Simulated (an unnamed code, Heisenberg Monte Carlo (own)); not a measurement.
**RbMnF3: checking a spin model with pencil and paper**

Given the computed couplings of RbMnF3, work out by hand what they imply, and check the program's own numbers.

Main program and level: unnamed code; PBE with U = 4 eV on Mn d; plane-wave spin-polarised DFT, collinear, PAW, exchange couplings from one run's states; PAW set soft_1.

**Measured values to reproduce.**

For RbMnF3, cubic perovskite (literature value for the cubic antiferromagnet), “Incipient geometric lattice instability of cubic fluoroperovskites” (2021, arxiv:2110.13026) quotes earlier work: ordering temperature (Neel temperature) 83.5 K.

### 1. Set-up

The structure is cubic, space group Pm-3m (No. 221). The conventional cell has a = 4.232 Å, b = 4.232 Å, c = 4.232 Å, α = 90.00°, β = 90.00°, γ = 90.00°. Rb has 12 F at 2.99 Å nearest. Nearest to Mn lie 6 F at 2.12 Å. Nearest to F lie 2 Mn at 2.12 Å and 4 Rb at 2.99 Å. Farther neighbours and most contacts between anions are not listed.

### 2. The couplings

input.yaml reads:

```yaml
crystal:
  lattice:
    - [8.46494428, 0.0, 0.0]
    - [4.23247214, 4.23247214, 0.0]
    - [4.23247214, 0.0, 4.23247214]
  atoms:
    - { symbol: Rb, position: [0.0, 0.0, 0.0] }
    - { symbol: Rb, position: [0.5, 0.0, 0.0] }
    - { symbol: Mn, position: [0.75, 0.5, 0.5], spin: 4.2 }
    - { symbol: Mn, position: [0.25, 0.5, 0.5], spin: -4.2 }
    - { symbol: F, position: [0.0, 0.0, 0.5] }
    - { symbol: F, position: [0.5, 0.0, 0.5] }
    - { symbol: F, position: [0.0, 0.5, 0.0] }
    - { symbol: F, position: [0.5, 0.5, 0.0] }
    - { symbol: F, position: [0.5, 0.5, 0.5] }
    - { symbol: F, position: [0.0, 0.5, 0.5] }
magnetization:
  spin_polarized: true
kpoints:
  mp_grid: { grid: [3, 6, 6] }
  band_path:
    path:
      - [0.0, 0.0, 0.0]
      - [0.0, 0.5, 0.0]
      - [0.25, 0.625, 0.25]
      - [0.75, 0.75, 0.375]
      - [0.0, 0.0, 0.0]
      - [0.5, 0.5, 0.5]
      - [0.5, 0.75, 0.25]
    npoints: 11
hamiltonian:
  xc: pbe
  hubbard:
    sites: [{ species: Mn, l: d, u_eff: 4.0, starting_ns: occupation_matrices }]
    projectors: ortho-atomic
  pseudopotentials: { kind: paw, paw: { folder: soft_1 } }
scf:
  occupations: { method: fermi_dirac, width: 0.05 }
  lower_state_search: "off"
output:
  write_bands: true
  eigenstates:
    nscf_kmesh: { grid: [4, 8, 8] }
    top_band: c90
    exchange_couplings: { magnetic: [{ species: Mn }] }
checkpoint:
  read: ground.run
```

Started as:

```
$ dft run input.yaml --threads 4 --pin off --max-ram 8192MiB --backend cpu --events-out ev --progress --plain --runs-dir out
```

Numbers of over 12 decimals in the logs are rounded to 6 here.

What it wrote:

```text
[...]
k-point 1 ↑: bands = [... 41 lower, 3.8597, 3.8597, 5.1536, 5.1645, 10.1365, 11.4460, 11.4460, 11.4566, ... 11 higher]
  k-point 2 ↑: bands = [... 41 lower, 3.9970, 3.9970, 4.9899, 5.1549, 11.0791, 11.4739, 11.4813, 11.4813, ... 11 higher]
  k-point 19 ↓: bands = [... 41 lower, 3.9970, 3.9970, 4.9899, 5.1549, 11.0791, 11.4739, 11.4813, 11.4813, ... 11 higher]
Occupation matrices written to <dir>
[key lines of the parts left out:]
SCF converged after 13 iterations
Magnetization: 0.0000 μB (45.0000 up, 45.0000 down)
Free energy (F): -19190.435085 eV
Fermi energy:    7.561968 eV
```

Elapsed: 7.2 min, on 4 threads of Arm Neoverse V1, shared host; peak memory 2.3 GiB.

This run about the antiferromagnetic state, at constrained moments, gave the couplings below. The convention is E = −Σ J_ij e_i·e_j over ordered pairs of unit vectors, so every pair counts twice and J > 0 favours parallel moments. The Mn atoms that carry the moments see the same couplings, so one of them stands for all; s is +1 for neighbours whose moment is parallel in this state and −1 for opposed ones.

```csv
distance (Å),neighbours z,s,J (meV)
4.23,6,-1,-2.33
5.99,12,+1,-0.0276
```

Shells beyond 5.99 Å are left out: from this cut on the running sum stays, over the next shells, within 2.5 % of the sum out to 10.4 Å, so closeness to the program's value is partly built in; the exercise shows the formula.

### 3. The molecular field

Replace the neighbours of one spin by their thermal mean, ⟨e_j⟩ = s_j m ẑ. Since each pair enters the energy twice, the spin feels E = −h e_z with h = 2 J₀ m and J₀ = Σ z s J. A classical unit vector in this field has m = L(h/k_BT), and the Langevin function starts as L(x) ≈ x/3. A solution with m ≠ 0 first appears where 2 J₀/(3 k_BT) = 1.

| distance (Å) | z × s × J | term (meV) | running J₀ (meV) | 2 J₀/3k_B (K) |
| --- | --- | --- | --- | --- |
| 4.23 | 6 × (-1) × (-2.33) | 14.0 | 14.0 | 108 |
| 5.99 | 12 × (+1) × (-0.0276) | -0.331 | 13.6 | 106 |

With k_B = 0.08617 meV/K: T = 2 × 13.65 / (3 × 0.08617) = 106 K. The program, summing all shells, gives 106 K.

### 4. A check against total energies

The energy of a collinear order is −Σ z s J a spin, with the signs s of that order. Summed by program over every pair out to 10.4 Å, against the free energies of self-consistent runs at a smearing of 0.05 eV (meV a magnetic atom, above «antiferro q=(1/2,1/2,1/2) +−»; q in fractions of the reciprocal vectors of the smallest cell):

| typed order | from the couplings | self-consistent | largest moment (μB) |
| --- | --- | --- | --- |
| antiferro q=(0,1/2,1/2) +− | 8.87 | 8.32 | 4.23 |
| antiferro q=(0,0,1/2) +− | 18.2 | 17.8 | 4.24 |
| ferro + | 28.0 | 27.5 | 4.24 |

### 5. Summary of results

| Quantity | Value |
| --- | --- |
| J₀ from the table | 13.6 meV |
| mean-field temperature by hand | 106 K |
| mean-field temperature of the program | 106 K |

**Reading.** The table gives J₀ = 13.6 meV and a mean-field temperature of 106 K, 0.30 % from the program's value. Summed by distance, the neighbours at 4.23 Å support the order most, with 14.0 meV. The couplings miss the energies of the other orders by up to 7 %; leaving out the last 1 Å of pairs moves the sums by under 0.01 meV. Fluctuations lower the estimate: 69.3 K by Tyablikov, 74.2 K by Monte Carlo (own code), smoothed heat-capacity peak and 81.2 K by its susceptibility peak, against 106 K in mean field.

Caveats: The temperatures are classical; the common factor (S+1)/S = 1.4 would raise each of them, so which level comes nearest to experiment can rest on a cancellation. On simple test lattices, Monte Carlo cells of this size put the heat-capacity peak about 5 % under the transition. This exercise is set only for crystals whose listed pairs give the program's mean-field value within 4 %, so that agreement is no test of the method. Temperatures are for classical spins of fixed length. The cell is a computed entry of a database, at its computed volume; whether it is the phase that this substance takes at low temperature was not checked, so the results belong to this structure alone. The program's own search for lower states was off in the run that this rests on.

Computed beside measured:

| quantity | measured | mean field, by hand | Tyablikov | Monte Carlo (own code), smoothed heat-capacity peak | its susceptibility peak |
| --- | --- | --- | --- | --- | --- |
| ordering temperature (K) | 83.5 | 106 (+26.5 %) | 69 (-17.0 %) | 74 (-11.1 %) | 81 (-2.8 %) |

Measured values from arxiv:2110.13026 (2021).

How well it matches: For the ordering temperature, of the levels listed nearest comes its susceptibility peak (-2.8 %, good agreement) and farthest mean field, by hand (+26.5 %, fair agreement). No cell relaxation is part of this session.

[Logs and program files are shortened in this print: banners, set-up blocks, solver, clock and traceback lines can be left out without a mark of their own.]

[Logs are printed without paths, hosts, clocks, repeated set-up lines and the standing remarks that a program may print on its own settings, such as how far it seeks lower states.]

[Hosts, paths, dates, database ids (printed as entryN), source tags and the programs' standing remarks are cut or masked in the printed files.]

[Where a cell is said to come from a database of computed structures, the database is the Materials Project.]
